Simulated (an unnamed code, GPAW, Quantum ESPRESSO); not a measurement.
# Trilayer ABC graphene: surface electronic structure, part 2 of 6

How far below the vacuum do the levels of trilayer ABC graphene lie, and where along the normal do they sit?

From the literature, measured:
- Work function, 3 ML region: 4.45 eV (threshold X-PEEM, erfc fit, Schottky corrected; furnace (CCS) grown on 6H-SiC(000-1), 3 ML region; local micron-scale region on SiC; graphene electron-doped by interface charge transfer; Schottky-corrected threshold). “Microscopic correlation between chemical and electronic states in epitaxial graphene on SiC(000-1)”, 2011, arxiv:1104.1359.

unnamed code, Quantum ESPRESSO 7.5 and GPAW 26.7.0; DFT, LDA, plane-wave PAW, default files, scalar-relativistic (the session's first sound run).

So far, work function, upper face (eV): step 3 (relaxing the atoms) 4.60.

### 4. Bands by layer

The main run: bands along the zone's path, each state's share in the top and middle regions, the DOS and the planar potential.

Contents of input.yaml:

```yaml
crystal:
  lattice:
    - [2.4560574227, -3.0e-10, 0.0]
    - [-1.2280287111, 2.1270081214, 0.0]
    - [0.0, 0.0, 21.7475750828]
  atoms:
    - { symbol: C, position: [0.0, 0.0, 0.6416038101] }
    - { symbol: C, position: [0.3333333333, 0.6666666667, 0.6415388978] }
    - { symbol: C, position: [0.3333333333, 0.6666666667, 0.5000707731] }
    - { symbol: C, position: [0.6666666667, 0.3333333333, 0.4999292269] }
    - { symbol: C, position: [0.6666666667, 0.3333333333, 0.3584611022] }
    - { symbol: C, position: [0.0, 0.0, 0.3583961899] }
kpoints:
  mp_grid: { grid: [18, 18, 1] }
scf:
  occupations: { method: fermi_dirac, width: 0.05 }
  n_extra_bands: 8
hamiltonian:
  xc: lda
  pseudopotentials: { kind: paw }
output:
  forces: true
  write_potential: true
  volumetric_format: []
  efg: { contact_densities: true }
  dos:
    projected: true
    de: 0.05
    e_range: [-30, 12]
    method: { smearing: { sigma: 0.15, scheme: gaussian } }
  eigenstates:
    kpoints:
      - [0.33333333, 0.33333333, 0.0]
      - [0.31666667, 0.31666667, 0.0]
      - [0.3, 0.3, 0.0]
      - [0.28333333, 0.28333333, 0.0]
      - [0.26666667, 0.26666667, 0.0]
      - [0.25, 0.25, 0.0]
      # [... 40 more points ...]
      - [0.36666667, 0.26666667, 0.0]
      - [0.35, 0.3, 0.0]
    e_range: [-8.0, 4.0]
    unfold:
      supercell_matrix: [[1, 0, 0], [0, 1, 0], [0, 0, 1]]
      layers:
        axis: 3
        edges: [0.174467, 0.429195, 0.429295, 0.570704, 0.570804, 0.825532]
```

On the command line:

```console
$ dft run input.yaml --threads 4 --pin off --max-ram 12288MiB --backend cpu --events-out ev --progress --plain --runs-dir out
```

Numbers of over 12 decimals in the logs are rounded to 6 here.

Output:

```text
[...]
Crystal: 6 atoms, lattice volume = 113.611 Å³
Basis set: ecut = 420 eV, 2155 PW (Γ)
Bands: 20, of which v1, the nominal top of the filled ones, is band 12 counted from 1 (11 counted from 0)
Symmetry: 12 space group operations
[...]
k-points: 37 of 324
[...]
SCF iter   1: F=—  HF=-1457.818142 eV  |F-HF|=—  |Δ(HF+E_count)|=         —  Δρ=4.27e-3  dr2=1.32e-2  ethr=1.77e-3  ⟨swp⟩=6.9  Hψ=4426  notcnv=0  defer=7
[...]
SCF iter   7: F=-1457.818571 eV  HF=-1457.818571 eV  |F-HF|=9.55e-10  |Δ(HF+E_count)|=   1.53e-7  Δρ=3.56e-6  dr2=6.89e-9  ethr=4.17e-10  ⟨swp⟩=18.6  Hψ=6397  notcnv=0
SCF 1 converged in 7 iterations: F = -1457.818571 eV  dr2 = 6.89e-9
[...]
SCF converged after 7 iterations
Free energy (F): -1457.818571 eV
[...]
Internal energy: -1457.817745 eV  (E = F + TS)
E sigma→0 (E₀):  -1457.818158 eV
Entropy (-TS):   -0.000826 eV (-0.138 meV/atom)
Fermi energy:    0.667930 eV
[...]
--- Forces (eV/Å), atoms counted from 1 ---
  atom   1  C      0.00000000    -0.00000000     0.06086950
  atom   2  C      0.00000000     0.00000000     0.06323132
  atom   3  C      0.00000000    -0.00000000    -0.00556689
  atom   4  C     -0.00000000     0.00000000     0.00556689
  atom   5  C      0.00000000    -0.00000000    -0.06323132
  atom   6  C     -0.00000000     0.00000000    -0.06086950
  max |Σ_I F_I| component: 6.66e-16 eV/Å
[...]
atom   1  C  V_zz =    +2.405740   η = 0.0000   by run symmetry: allowed
            electrostatic potential = -406.745909 V   contact ρ = 850.504387 e/Å³
  atom   2  C  V_zz =    +2.622011   η = 0.0000   by run symmetry: allowed
            electrostatic potential = -406.701973 V   contact ρ = 850.572838 e/Å³
  atom   3  C  V_zz =    +2.497321   η = 0.0000   by run symmetry: allowed
            electrostatic potential = -406.720659 V   contact ρ = 850.546603 e/Å³
  atom   4  C  V_zz =    +2.497321   η = 0.0000   by run symmetry: allowed
            electrostatic potential = -406.720659 V   contact ρ = 850.546603 e/Å³
  atom   5  C  V_zz =    +2.622011   η = 0.0000   by run symmetry: allowed
            electrostatic potential = -406.701973 V   contact ρ = 850.572838 e/Å³
  atom   6  C  V_zz =    +2.405740   η = 0.0000   by run symmetry: allowed
            electrostatic potential = -406.745909 V   contact ρ = 850.504387 e/Å³
--- Band table (eV; the first three rows and the last of 37) ---
  k-point 0: bands = [... 8 lower, -2.3107, -2.3107, -2.2993, -2.2993, 4.3847, 4.6299, 5.5592, 6.7628, ... 4 higher]
  k-point 1: bands = [... 8 lower, -2.5854, -2.4935, -2.4691, -2.4536, 4.4826, 4.7286, 5.6596, 6.8619, ... 4 higher]
  k-point 2: bands = [... 8 lower, -3.3782, -2.9215, -2.8903, -2.8680, 4.7762, 5.0247, 5.9606, 7.1593, ... 4 higher]
  k-point 36: bands = [... 8 lower, -9.9683, 0.1066, 0.1066, 0.6440, 0.6917, 1.2144, 1.2144, 11.0361, ... 4 higher]
```

Run time: 3.1 s. Hardware: 4 threads of Arm Neoverse V1, shared host; peak memory 0.42 GiB; 11 s of CPU time.

Numbers from this step:

* free energy: -1457.8186 eV
* energy at zero smearing: -1457.8182 eV
* Fermi energy: 0.6679 eV
* zero of energy: Fermi level
* share of occupied states in no projected shell: 0.0047 of the occupied states in the window
* DOS at the Fermi level: 0.0838 states/eV/cell

A(k,E), total over k along the path and E. Zero: Fermi level.

Values in eV⁻¹, 12 rows by 16 columns, each cell a mean:
```
0.0 0.7 0.7 0.0 0.0 0.1 0.6 0.3 0.0 0.0 0.2 1.2 0.1 0.0 0.0 0.0
0.1 1.4 0.0 0.0 0.0 0.0 0.0 0.0 0.0 0.0 0.0 1.0 1.5 1.1 0.2 0.1
0.9 0.8 0.0 0.0 0.0 0.0 0.0 0.0 0.0 0.0 0.0 0.2 1.4 1.8 2.6 0.8
2.3 0.1 0.0 0.0 0.0 0.0 0.0 0.0 0.0 0.0 0.0 0.0 0.1 0.1 0.2 2.4
2.0 0.3 0.0 0.0 0.0 0.0 0.0 0.0 0.0 0.0 0.0 0.0 0.1 0.1 0.4 2.2
0.7 1.0 0.0 0.0 0.0 0.0 0.1 0.1 0.0 0.0 0.0 0.1 0.5 1.0 2.0 0.6
0.1 1.2 0.5 0.0 0.0 0.2 1.7 0.6 0.1 0.0 0.1 1.0 2.0 1.9 0.6 0.0
0.0 0.5 1.0 0.2 0.2 3.6 4.2 4.7 1.4 0.1 0.6 1.1 0.5 0.1 0.0 0.0
0.0 0.1 1.0 0.9 2.0 2.1 0.1 0.6 3.0 1.8 1.1 0.7 0.1 0.0 0.0 0.0
0.0 0.0 0.5 1.6 3.4 0.2 0.1 0.1 1.6 2.6 3.0 0.4 0.1 0.1 0.0 0.0
0.0 0.0 0.1 2.8 2.0 1.0 0.9 0.9 1.3 2.2 1.4 2.7 2.7 0.9 0.0 0.0
0.0 0.0 1.1 2.6 1.0 0.9 0.8 0.9 1.0 1.8 0.1 0.1 0.2 1.9 0.1 0.0
```
Columns: k along the path (Å⁻¹) from 0 to 4.04; rows upwards: E (eV) from -7.7 to 3.7.

A(k,E), top over k along the path and E. Zero: Fermi level.

Ten even steps from '0' (0.00 eV⁻¹) to '9' (2.34 eV⁻¹), each cell a mean:
```
000110000001210000001200000000
000300000000000000000210000000
002100000000000000000120000000
003000000000000000000024442000
021000000000000000000012224410
230000000000000000000000000242
410000000000000000000000000014
410000000000000000000000000015
320000000000000000000000000133
021000000000000000000000001320
011000000000000000000001123200
002100000000000000000023332000
001210000004940000000132210000
000110000059597100001210000000
000021000570005610011200000000
000011103520001351112000000000
000011125300000215321000000000
000001254100000042651000000000
000000354100000142246310000000
000000552011111015100356400000
000003331200000222100000230000
000013301122223112200000021000
```
Columns: k along the path (Å⁻¹) from 0 to 4.04; rows upwards: E (eV) from -7.7 to 3.7.

A(k,E), middle over k along the path and E. Zero: Fermi level.

Ten even steps from '_' (0.00 eV⁻¹) to '@' (2.39 eV⁻¹), each cell a mean:
```
______....______________________________....________________
______::__________________________________....______________
____..::__________________________________......____________
____--______________________________________::::----::______
__::..______________________________________..::::::==++..__
::::__________________________________________________..==::
==..____________________________________________________..==
::..____________________________________________________....
==::__________________________________________________..::++
......______________________________________________..::--__
__::__..______________________________________....::..--..__
____....__________________________________..::::....--..____
____..__..____________--%%==______________....----::________
______..__..________++@@++@@##..________::__::______________
______..__..______++##______++**..____..__..________________
________..__::__--==::______..--++......__..________________
________..__..::==--__________::..**==__..__________________
__________..__++++..____________==::==++..__________________
__________..::--==::__________::==..__++++--..______________
____________**==____::::::::::..__--::____--++**==__________
__________----==__________________--::__________::--________
__________----..::______________..--::____________::..______
```
Columns: k along the path (Å⁻¹) from 0 to 4.04; rows upwards: E (eV) from -7.7 to 3.7.

Peaks of A(k,E) at the labelled points: for each region the eleven nearest the zero at most, each over 6 % of that point's highest, and the highest may be left out; weight and spread sum the levels within three half widths or 0.3 eV, so near peaks share levels. Peaks of the spectral function:

```csv
point,weight on,E (eV),A (1/eV),weight near the peak,rms spread of levels (eV)
K,total,-0.56,6.614,2,0
K,total,0,6.425,2,0.024
K,total,0.54,6.604,2,0
K,top,-0.56,1.643,0.481,0
K,top,0,3.062,0.983,0.024
K,top,0.54,1.814,0.536,0
K,middle,-0.56,3.328,1.037,0
K,middle,0,0.3,0.034,0.024
K,middle,0.54,2.975,0.929,0
Γ,total,-6.58,3.203,1,0
Γ,total,-2.98,18.78,6,0.013
Γ,top,-6.58,0.848,0.262,0
Γ,top,-2.98,6.294,2,0.011
Γ,middle,-6.58,1.508,0.475,0
Γ,middle,-2.98,6.188,2,0.015
M,total,-6.4,8.531,3,0.036
M,total,-2.84,3.452,1,0
M,total,-2.46,3.542,1,0
M,total,-2,3.356,1,0
M,total,1.34,3.371,1,0
M,total,1.84,3.772,2,0.122
M,total,2.06,3.703,2,0.122
M,top,-6.4,2.935,1,0.031
M,top,-2.84,0.814,0.218,0
M,top,-2.46,1.613,0.479,0
M,top,-2.02,1.038,0.302,0
M,top,1.34,1.036,0.302,0
M,top,1.84,1.651,0.699,0.113
M,top,2.06,0.956,0.699,0.113
M,middle,-6.42,2.689,1,0.043
M,middle,-2.84,1.823,0.563,0
M,middle,-2,1.283,0.395,0
M,middle,1.34,1.298,0.396,0
M,middle,2.08,1.804,0.602,0.065
```

The DOS has structure finer than the step of the table below, so its rows give means over 0.5 eV, whole bins alone (the curve runs from -21.4 to 7.62 eV). Peaks (eV: height): total -8.78: 2.13, -8.07: 2.77, -7.17: 2.70, -6.58: 3.45, -5.38: 2.58, -4.67: 2.84, -3.48: 2.22; C 2p -8.07: 2.41, -7.17: 2.50, -6.58: 3.25, -5.38: 2.51, -4.67: 2.75, -4.08: 2.09, -3.48: 2.21; C 2s -18.98: 0.787, -16.57: 0.661, -15.78: 0.670, -14.88: 0.680, -13.97: 0.856, -13.18: 0.451, -12.38: 0.432.

The DOS by E, zero at the Fermi level; means over each step; values in states/eV/cell:

```csv
E (eV),total,C 2p,C 2s
-20.5,0,0,0
-20.0,0.00311,8.1e-5,0.00297
-19.5,0.284,0.0181,0.261
-19.0,0.843,0.106,0.726
-18.5,0.926,0.199,0.713
-18.0,0.941,0.267,0.659
-17.5,0.961,0.324,0.622
-17.0,0.910,0.340,0.556
-16.5,0.977,0.393,0.570
-16.0,1.01,0.440,0.556
-15.5,0.877,0.393,0.474
-15.0,1.17,0.548,0.607
-14.5,0.888,0.410,0.469
-14.0,1.34,0.613,0.717
-13.5,0.469,0.232,0.233
-13.0,0.958,0.616,0.330
-12.5,1.09,0.745,0.337
-12.0,1.12,0.729,0.379
-11.5,1.04,0.699,0.330
-11.0,0.884,0.604,0.272
-10.5,0.957,0.703,0.246
-10.0,1.15,0.910,0.228
-9.5,1.15,0.898,0.243
-9.0,1.29,1.08,0.196
-8.5,1.07,0.909,0.148
-8.0,1.94,1.70,0.223
-7.5,1.72,1.55,0.147
-7.0,2.16,2.01,0.130
-6.5,2.97,2.82,0.120
-6.0,2.62,2.51,0.0876
-5.5,2.25,2.17,0.0608
-5.0,1.65,1.60,0.0365
-4.5,1.95,1.91,0.0314
-4.0,1.66,1.63,0.0207
-3.5,1.86,1.85,0.00676
-3.0,1.24,1.23,0.00194
-2.5,1.38,1.37,5.5e-4
-2.0,1.10,1.10,3.2e-4
-1.5,0.586,0.584,1.1e-4
-1.0,0.402,0.400,5.9e-5
-0.5,0.196,0.195,1.5e-5
0.0,0.0547,0.0543,0
0.5,0.184,0.182,4.4e-6
1.0,0.442,0.433,2.3e-5
1.5,1.17,1.13,1.4e-4
2.0,1.30,1.25,2.1e-4
2.5,0.880,0.845,1.5e-4
3.0,0.783,0.752,1.5e-4
3.5,0.768,0.702,3.8e-4
4.0,1.03,0.669,0.00103
4.5,1.00,0.530,4.8e-4
5.0,1.24,0.595,6.2e-4
5.5,1.16,0.473,6.3e-4
6.0,1.26,0.495,0.00109
6.5,1.57,0.456,0.00250
7.0,1.50,0.368,0.0223
```

Sums over each group's atoms; a table of it gives point samples, which can step over narrow peaks. Table of DOS of the group by E, zero at the Fermi level; values in states/eV:

```csv
E (eV),layer 1: C 2p,layer 3: C 2p,layer 2: C 2p,layer 2: C 2s,layer 1: C 2s,layer 3: C 2s
-20,2.0e-6,2.0e-6,2.4e-6,1.8e-4,7.8e-5,7.8e-5
-18,0.0922,0.0922,0.0836,0.204,0.226,0.226
-16,0.150,0.150,0.150,0.186,0.189,0.189
-14,0.232,0.232,0.212,0.249,0.270,0.270
-12,0.243,0.243,0.244,0.129,0.129,0.129
-10,0.311,0.311,0.295,0.0766,0.0814,0.0814
-8,0.579,0.579,0.625,0.0789,0.0825,0.0825
-6,0.864,0.864,0.830,0.0332,0.0330,0.0330
-4,0.554,0.554,0.578,0.00766,0.00758,0.00758
-2,0.424,0.424,0.414,1.6e-4,1.1e-4,1.1e-4
0,0.0301,0.0301,8.2e-4,0,0,0
2,0.418,0.418,0.427,1.1e-4,4.6e-5,4.6e-5
4,0.244,0.244,0.171,2.9e-4,4.1e-4,4.1e-4
6,0.160,0.160,0.204,4.3e-4,3.6e-4,3.6e-4
```

Simulated valence spectra by photon energy, shown to 13 eV, since a deeper line would dwarf them at some energies; the 100 % can be that line's tail at the edge; this run's widths, added to any smearing of the DOS itself: Gaussian 0.45 eV, Lorentzian 0.2 eV. The intensity by binding energy, zero at the Fermi level; values in % of the maximum within 13 eV:

```csv
binding energy (eV),21.2 eV,60 eV,100 eV,1486.7 eV,9251.7 eV
-1.0,0.714,0.745,0.751,0.317,0.262
-0.5,1.09,1.11,1.10,0.377,0.291
0.0,3.07,3.04,2.93,0.597,0.346
0.5,8.48,8.11,7.77,1.16,0.452
1.0,15.9,15.4,14.6,1.93,0.599
1.5,25.5,24.4,23.3,2.93,0.796
2.0,39.2,37.7,35.8,4.36,1.09
2.5,48.1,46.3,44.0,5.39,1.38
3.0,50.8,48.9,46.5,6.22,2.00
3.5,64.4,62.1,59.4,9.07,3.74
4.0,62.4,60.6,58.4,11.6,6.48
4.5,69.0,67.5,65.5,15.3,9.75
5.0,67.8,66.7,65.3,18.0,12.6
5.5,80.1,79.2,78.2,24.5,18.3
6.0,91.9,91.5,90.9,31.5,24.4
6.5,98.5,99.2,99.5,39.6,32.2
7.0,78.7,81.2,83.6,43.5,37.8
7.5,63.1,66.8,70.7,46.0,41.8
8.0,59.9,65.0,71.2,56.3,52.6
8.5,43.2,48.2,54.4,49.8,47.4
9.0,42.3,48.9,56.4,57.7,55.6
9.5,36.2,44.1,52.9,62.6,61.2
10.0,34.9,43.4,52.4,63.8,62.5
10.5,29.9,40.0,50.3,69.2,68.4
11.0,19.9,37.2,48.8,74.7,74.4
11.5,-,41.7,55.6,88.6,88.5
12.0,-,45.2,61.1,99.7,99.7
12.5,-,42.8,57.1,90.9,90.8
```

Maxima picked by a test of local sharpness, so broad peaks and shoulders can be missing; peaks within 0.45 eV of a curve's cut are left out. Valence peaks, by row, the first 40 of 56 rows:

```csv
photon energy (eV),binding energy (eV),height (% of the maximum within 13 eV),main shell,its share (%)
21.2,10.1,35.89,C 2p,93.27
21.2,8.8,44.78,C 2p,95.09
21.2,8,60.2,C 2p,96.68
21.2,6.4,100,C 2p,98.94
21.2,4.65,71.81,C 2p,99.42
21.2,3.55,64.72,C 2p,99.83
21.2,2.7,50.69,C 2p,99.95
60,17.4,41.96,C 2s,71.85
60,16.65,42.7,C 2s,67.04
60,15.85,44.05,C 2s,63.2
60,14.95,46.55,C 2s,60.45
60,14.1,50.56,C 2s,60.73
60,12.2,45.73,C 2p,59.57
60,10.15,44.97,C 2p,72.61
60,8.8,51.61,C 2p,79.1
60,8,65.31,C 2p,85.07
60,6.4,100,C 2p,94.83
60,4.65,70.47,C 2p,97.09
60,3.55,62.43,C 2p,99.05
60,2.7,48.97,C 2p,99.65
100,18.6,72.98,C 2s,91.35
100,16.65,68.53,C 2s,80.56
100,15.85,69.03,C 2s,77.76
100,14.95,71.71,C 2s,75.69
100,14.1,78.02,C 2s,75.91
100,13.05,52.06,C 2s,62.22
100,12.15,61.49,C 2s,58.21
100,10.15,54.68,C 2p,56.56
100,8.8,59.53,C 2p,65.05
100,8,71.53,C 2p,73.71
100,6.45,100,C 2p,89.44
100,4.65,68.75,C 2p,94.25
100,3.55,59.73,C 2p,98.08
100,2.7,46.46,C 2p,99.29
1487,18.7,182.4,C 2s,99.66
1487,16.7,151.2,C 2s,99.07
1487,15.85,147.1,C 2s,98.89
1487,14.95,149,C 2s,98.76
1487,14.1,162.5,C 2s,98.77
1487,13.15,91.73,C 2s,97.88
```

From the Fermi level. The planar mean, electrostatic potential by z:

```csv
z (Å),"planar mean, electrostatic potential (eV)"
0,4.60
1,4.60
2,4.60
3,4.60
4,4.60
5,4.60
6,4.44
7,-0.467
8,-24.0
9,3.29
10,0.790
11,-26.6
12,2.91
13,1.61
14,-27.7
15,2.47
16,4.54
17,4.60
18,4.60
19,4.60
20,4.60
21,4.60
```

The intensity has structure finer than the step of the table below, so its rows give means over 1 eV, whole bins alone (the curve runs from -21.4 to 1.43 eV). Peaks (eV: height): C K -8.8: 44.9, -8.1: 62.8, -6.5: 99.9, -4.7: 75.3; C K, E along x -8.8: 62.3, -8.1: 80.1, -6.6: 114, -4.7: 69.3; C K, E along y -8.8: 62.3, -8.1: 80.1, -6.6: 114, -4.7: 69.3; C K, E along z -4.5: 109, -3.5: 126, -2.6: 154, -1.9: 124.

Shapes are the site's partial DOS without matrix elements, which overweights lines from ligand s bands. The intensity by emission energy less the core level's binding energy, zero at the Fermi level; means over each step; values in % of the unpolarised maximum:

```csv
emission energy less the core level's binding energy (eV),C K,"C K, E along x","C K, E along y","C K, E along z"
-20,0.286,0.392,0.392,0.0753
-19,3.97,5.76,5.76,0.408
-18,9.43,14.0,14.0,0.281
-17,12.9,19.2,19.2,0.188
-16,15.0,22.4,22.4,0.150
-15,16.8,25.1,25.1,0.142
-14,16.5,24.6,24.6,0.149
-13,19.9,29.7,29.7,0.164
-12,26.8,40.1,40.1,0.214
-11,23.3,34.8,34.8,0.295
-10,30.4,45.3,45.3,0.512
-9,37.5,52.9,52.9,6.64
-8,50.5,59.8,59.8,32.0
-7,76.1,86.1,86.1,56.3
-6,87.2,90.1,90.1,81.5
-5,69.0,59.1,59.1,88.9
-4,60.0,41.4,41.4,97.2
-3,52.2,19.4,19.4,118
-2,35.9,0.737,0.737,106
-1,14.4,0.324,0.324,42.6
0,2.85,0.203,0.203,8.04
```

Sums over each group's atoms; left-over states aren't shared out by site. Site centres, by row:

```csv
group,element,shell,occupied states,centre of occupied part (eV),centre up to the window's top (eV)
layer 1,C,2s,1.79,-14.43,-13.73
layer 1,C,2p,6.138,-7.485,-5.182
layer 2,C,2s,1.791,-14.43,-13.51
layer 2,C,2p,6.15,-7.512,-5.23
layer 3,C,2s,1.79,-14.43,-13.73
layer 3,C,2p,6.138,-7.485,-5.182
```

[end of part 2 of 6]

[Logs are printed without paths, hosts, clocks, repeated set-up lines and the standing remarks that a program may print on its own settings, such as how far it seeks lower states.]

[Hosts, paths, dates, database ids (printed as entryN), source tags and the programs' standing remarks are cut or masked in the printed files.]

[Maps of the electrostatic potential energy from the unnamed code leave out the sawtooth potential of an applied field or a dipole correction, so their vacuum need not be flat; work functions include it.]
